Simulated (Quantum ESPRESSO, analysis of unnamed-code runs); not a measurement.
# P_F in BaF2 (Fm-3m): configuration coordinates (−1/−2) (Quantum ESPRESSO), part 2 of 2

How strongly does a change of charge (−1/−2) at P_F couple to the lattice of BaF2 (Fm-3m)? Model: a cell of 54 host atoms with 1 F taken out and 1 P put in.

Quantum ESPRESSO 7.5; Quantum ESPRESSO plane-wave DFT, PBE, GBRV 1.5 PBE potentials; two charge states of a defect supercell and the line between their minima.

So far: The starting structure; Relaxation at charge −1.

### Step 3. Relaxation at charge −2

Level of this step: Quantum ESPRESSO plane-wave DFT, PBE, GBRV 1.5 PBE potentials; relaxation of all atoms of a defect supercell at fixed charge in a uniform background (Quantum ESPRESSO).

The state with one electron more starts from the ideal cell with other random displacements.

File pw.in:

```
&CONTROL
  calculation = 'relax'
  prefix = 'pwscf'
  outdir = './tmp'
  pseudo_dir = './pseudo'
  tprnfor = .true.
  disk_io = 'low'
  nstep = 90
  forc_conv_thr = 0.00047
  etot_conv_thr = 0.0001
/
&SYSTEM
  ibrav = 0
  nat = 54
  ntyp = 3
  ecutwfc = 45
  ecutrho = 360
  nbnd = 224
  occupations = 'smearing'
  smearing = 'fd'
  degauss = 0.00073499
  tot_charge = -2
  nosym = .true.
/
&ELECTRONS
  conv_thr = 5d-08
  electron_maxstep = 100
  mixing_beta = 0.5
/
&IONS
  ion_dynamics = 'bfgs'
/
ATOMIC_SPECIES
Ba   137.3270 ba_pbe_v1.uspp.F.UPF
F     18.9984 f_pbe_v1.4.uspp.F.UPF
P     30.9738 p_pbe_v1.5.uspp.F.UPF
CELL_PARAMETERS angstrom
   0.0000000000    6.2706177065    6.2706177065
   9.4059265597    0.0000000000    9.4059265597
   9.4059265597    9.4059265597    0.0000000000
ATOMIC_POSITIONS angstrom
Ba    -0.0087020790    0.0132427964    0.0175297395
F      1.5562462284    1.5834079792    1.5707242985
[... 3 atom lines left out ...]
F      7.8582979743    7.8552602694    4.7225328697
[... 6 atom lines left out ...]
Ba     6.2889618598    3.1066168950    3.1279625054
[... 26 atom lines left out ...]
Ba     6.2598824187    6.2664403732    6.2641843066
P      7.8277935396    7.8252452176    7.8275613814
[... 1 atom line left out ...]
Ba     9.4151417271    9.4205839703    6.2514918784
[... 5 atom lines left out ...]
Ba     9.4128193396    6.2636199733    9.4299596786
[... 4 atom lines left out ...]
F     17.2472395045   14.1248142428   14.1272295099
K_POINTS gamma
```

On the command line:

```sh
OMP_NUM_THREADS=1 mpirun -n 4 pw.x -in pw.in > pw.out
```

Output:

```text
[shortened: banners, details of potentials and solvers, and blank lines are left out]
[banner, memory and clock lines left out]
     gamma-point specific algorithms are used
     one sub-group per band group will be used
     bravais-lattice index     =            0
     lattice parameter (alat)  =      16.7581  a.u.
     unit-cell volume          =    7487.5561 (a.u.)^3
     number of atoms/cell      =           54
     number of atomic types    =            3
     number of electrons       =       432.00
     number of Kohn-Sham states=          224
     kinetic-energy cutoff     =      45.0000  Ry
     charge density cutoff     =     360.0000  Ry
     scf convergence threshold =      5.0E-08
     mixing beta               =       0.5000
     number of iterations used =            8  plain     mixing
     energy convergence thresh.=      1.0E-04
     force convergence thresh. =      4.7E-04
     Exchange-correlation=  SLA  PW   PBX  PBC
                           (   1   4   3   4   0   0   0)
     nstep                     =           90
     crystal axes: (cart. coord. in units of alat)
               a(1) = (   0.000000   0.707107   0.707107 )
               a(2) = (   1.060660   0.000000   1.060660 )
               a(3) = (   1.060660   1.060660   0.000000 )
     PseudoPot. # 1 for Ba read from file:
     ba_pbe_v1.uspp.F.UPF
     Pseudo is Ultrasoft + core correction, Zval = 10.0
[...]
PseudoPot. # 2 for F  read from file:
     f_pbe_v1.4.uspp.F.UPF
     Pseudo is Ultrasoft, Zval =  7.0
     PseudoPot. # 3 for P  read from file:
     p_pbe_v1.5.uspp.F.UPF
     Pseudo is Ultrasoft + core correction, Zval =  5.0
[...]
Total force =     0.001734     Total SCF correction =     0.000038
[...]
number of scf cycles    =  23
     number of bfgs steps    =  22
     energy             old  =   -2990.2717797449 Ry
     energy             new  =   -2990.2717868636 Ry
     CASE: energy            _new < energy            _old
     new trust radius        =       0.0025962267 bohr
[...]
ATOMIC_POSITIONS (angstrom)
Ba              -0.0177291716        0.0077049318        0.0027831075
[...]
Self-consistent Calculation
     iteration #  1     ecut=    45.00 Ry     beta= 0.50
     total energy              =   -2990.27179274 Ry
     estimated scf accuracy    <       0.00000393 Ry
     iteration #  2     ecut=    45.00 Ry     beta= 0.50
[...]
total energy              =   -2990.27179341 Ry
     estimated scf accuracy    <          1.2E-09 Ry
     iteration #  6     ecut=    45.00 Ry     beta= 0.50
[...]
k = 0.0000 0.0000 0.0000 ( 19068 PWs)   bands (ev):
   -20.2227 -20.1220 -20.1204 -20.0959 -20.0798 -20.0443 -20.0385 -20.0308
[...]
the Fermi energy is     8.7265 ev
!    total energy              =   -2990.27179341 Ry
     estimated scf accuracy    <          1.4E-10 Ry
[...]
convergence has been achieved in   6 iterations
     Forces acting on atoms (cartesian axes, Ry/au):
     atom    1 type  1   force =    -0.00024872   -0.00002064    0.00003696
[...]
Total force =     0.001564     Total SCF correction =     0.000033
[...]
bfgs converged in  24 scf cycles and  23 bfgs steps
[...]
End of BFGS Geometry Optimization
     Final energy             =   -2990.2717934125 Ry
[...]
ATOMIC_POSITIONS (angstrom)
Ba              -0.0177291716        0.0077049318        0.0027831075
```

Step by step (22 of 24):

```tsv
step	energy less that of the first step (eV)
0	0.0000
1	-0.4699
2	-0.8449
3	-1.2214
4	-1.4924
5	-1.5669
7	-1.7184
8	-1.7369
9	-1.7475
10	-1.7558
11	-1.7629
12	-1.7670
13	-1.7694
14	-1.7713
15	-1.7729
16	-1.7739
18	-1.7749
19	-1.7753
20	-1.7755
21	-1.7756
22	-1.7757
23	-1.7758
```

The atoms that moved most (Å):

```tsv
atom	dx	dy	dz	length
F6	-0.020	0.001	-0.308	0.309
F33	0.017	0.290	-0.001	0.291
F12	-0.002	-0.283	0.015	0.283
F30	-0.274	-0.003	-0.030	0.275
F39	0.021	-0.035	0.271	0.274
F3	-0.262	0.032	0.024	0.265
F15	0.256	0.009	0.002	0.256
F21	0.084	-0.129	0.110	0.189
```

Levels next to the filling edge at the end (bands from 1, the run's own zero):

```tsv
spin	band	energy (eV)	filled by count
both	212	3.023	yes
both	213	3.025	yes
both	214	7.646	yes
both	215	7.660	yes
both	216	7.706	yes
both	217	9.603	no
both	218	10.297	no
both	219	10.363	no
both	220	10.415	no
both	221	10.438	no
```

First to last step the energy falls by 1.776 eV; the largest move, 0.31 Å, is that of F6.

### Step 4. Single points along the line

The straight line between the two minima reduces the change of structure to one coordinate; points past both ends test how harmonic the wells are.

R(λ) = R₀ + λ (R₁ − R₀), centre of mass held: λ = 0 is the minimum of charge −2, λ = 1 that of charge −1. One of the runs, charge −1 at λ = 0:

File pw.in:

```
&CONTROL
  calculation = 'scf'
  prefix = 'pwscf'
  outdir = './tmp'
  pseudo_dir = './pseudo'
  tprnfor = .true.
  disk_io = 'low'
/
&SYSTEM
  ibrav = 0
  nat = 54
  ntyp = 3
  ecutwfc = 45
  ecutrho = 360
  nbnd = 224
  occupations = 'smearing'
  smearing = 'fd'
  degauss = 0.00073499
  nspin = 2
  starting_magnetization(1) = 0.05
  starting_magnetization(2) = 0.0714
  starting_magnetization(3) = 0.1
  tot_magnetization = 1
  tot_charge = -1
  nosym = .true.
/
&ELECTRONS
  conv_thr = 5d-08
  electron_maxstep = 100
  mixing_beta = 0.3
  startingpot = 'file'
  startingwfc = 'file'
/
ATOMIC_SPECIES
Ba   137.3270 ba_pbe_v1.uspp.F.UPF
F     18.9984 f_pbe_v1.4.uspp.F.UPF
P     30.9738 p_pbe_v1.5.uspp.F.UPF
CELL_PARAMETERS angstrom
   0.0000000000    6.2706177065    6.2706177065
   9.4059265597    0.0000000000    9.4059265597
   9.4059265597    9.4059265597    0.0000000000
ATOMIC_POSITIONS angstrom
Ba    -0.0177291716    0.0077049318    0.0027831075
F      1.4938819854    1.5500848684    1.5459741942
[... 10 atom lines left out ...]
Ba     6.2119085032    3.1971358759    3.1950815615
[... 16 atom lines left out ...]
F      4.4323898773    7.8257477794    7.8234358888
[... 9 atom lines left out ...]
Ba     6.2180342185    6.2120914004    6.2103947227
P      7.8485456868    7.8419778968    7.8378026965
[... 1 atom line left out ...]
Ba     9.4661498295    9.4662201830    6.2073467750
[... 5 atom lines left out ...]
Ba     9.4672629034    6.2148621986    9.4638718319
[... 4 atom lines left out ...]
F     17.2432859532   14.0946402253   14.0890885992
K_POINTS gamma
```

Output:

```text
[shortened: banners, details of potentials and solvers, and blank lines are left out]
[banner, memory and clock lines left out]
     gamma-point specific algorithms are used
     one sub-group per band group will be used
     bravais-lattice index     =            0
     lattice parameter (alat)  =      16.7581  a.u.
     unit-cell volume          =    7487.5561 (a.u.)^3
     number of atoms/cell      =           54
     number of atomic types    =            3
     number of electrons       =       431.00 (up: 216.00, down: 215.00)
     number of Kohn-Sham states=          224
     kinetic-energy cutoff     =      45.0000  Ry
     charge density cutoff     =     360.0000  Ry
     scf convergence threshold =      5.0E-08
     mixing beta               =       0.3000
     number of iterations used =            8  plain     mixing
     Exchange-correlation=  SLA  PW   PBX  PBC
                           (   1   4   3   4   0   0   0)
     crystal axes: (cart. coord. in units of alat)
[...]
total energy              =   -2990.17350696 Ry
     estimated scf accuracy    <      19.70219184 Ry
     total magnetization       =     1.00 Bohr mag/cell
[...]
iteration # 13     ecut=    45.00 Ry     beta= 0.30
[...]
k = 0.0000 0.0000 0.0000 ( 19068 PWs)   bands (ev):
   -20.3903 -20.3296 -20.0715 -20.0356 -19.9720 -19.9388 -19.9304 -19.9067
[...]
k = 0.0000 0.0000 0.0000 ( 19068 PWs)   bands (ev):
   -20.3580 -20.2993 -20.0688 -20.0326 -19.9701 -19.9386 -19.9297 -19.9067
[...]
the spin up/dw Fermi energies are     6.8300    6.5708 ev
!    total energy              =   -2990.80047041 Ry
     estimated scf accuracy    <       0.00000002 Ry
[...]
total magnetization       =     1.00 Bohr mag/cell
     absolute magnetization    =     1.11 Bohr mag/cell
     convergence has been achieved in  13 iterations
     Forces acting on atoms (cartesian axes, Ry/au):
     atom    1 type  1   force =    -0.00119411   -0.00000525    0.00005732
[...]
Total force =     0.125300     Total SCF correction =     0.000116
```

Energies over each state's relaxed minimum (eV):

```tsv
λ	Q (amu½ Å)	charge −1	charge −2
-0.4	-0.889	0.8084	0.0687
0	0.000	0.4109	0.0000
0.5	1.112	0.1019	0.1011
1	2.223	0.0000	0.4065
1.4	3.113	0.0667	0.7955
```

### Step 5. Configuration-coordinate diagram

Each curve is fitted by a parabola E = ½ Ω² Q² through its minimum; S = relaxation energy / ħΩ.

ΔQ = 2.223 amu½ Å, ΔR = 0.332 Å, modal mass 44.8 amu.

```tsv
state	ħΩ (meV)	relaxation energy (eV)	S	largest miss (meV)
charge −1	26.4	0.411	15.56	1.2
charge −2	26.2	0.406	15.51	3.7
```

### Step 6. Results

```json
{"ΔQ": "2.22 amu½ Å", "relaxation energy of charge minus 1": "0.41 eV", "relaxation energy of charge minus 2": "0.41 eV", "Huang–Rhys factor of charge minus 2": "15.5"}
```

In words: The change of charge moves the atoms by ΔQ = 2.22 amu½ Å, and the cell's lattice takes up 0.41 eV (charge −1) and 0.41 eV (charge −2). From the minimum of charge −2 to that of charge −1 the largest moves are 0.11 to 0.12 Å, by 4 F atoms, 3.4 Å from the defect's centre. These are differences at fixed charge from uncorrected cell energies; ions beyond the cell can't answer, so in an ionic host they are too small. No level is placed here, since that needs the host's edges and a correction. Limits: one start from small random displacements, which can miss a deeper distorted minimum; one cell of 54 atoms at the zone centre, images 8.9 Å apart; that one point can miss the host's band edges, so a level near an edge may be bound by the sampling alone; PBE makes the gap too small and tends to spread out bound carriers; no spin–orbit coupling, which matters for the heavy atoms here.

[Logs are printed without paths, hosts, clocks, repeated set-up lines and the standing remarks that a program may print on its own settings, such as how far it seeks lower states.]

[Hosts, paths, dates, database ids (printed as entryN), source tags and the programs' standing remarks are cut or masked in the printed files.]
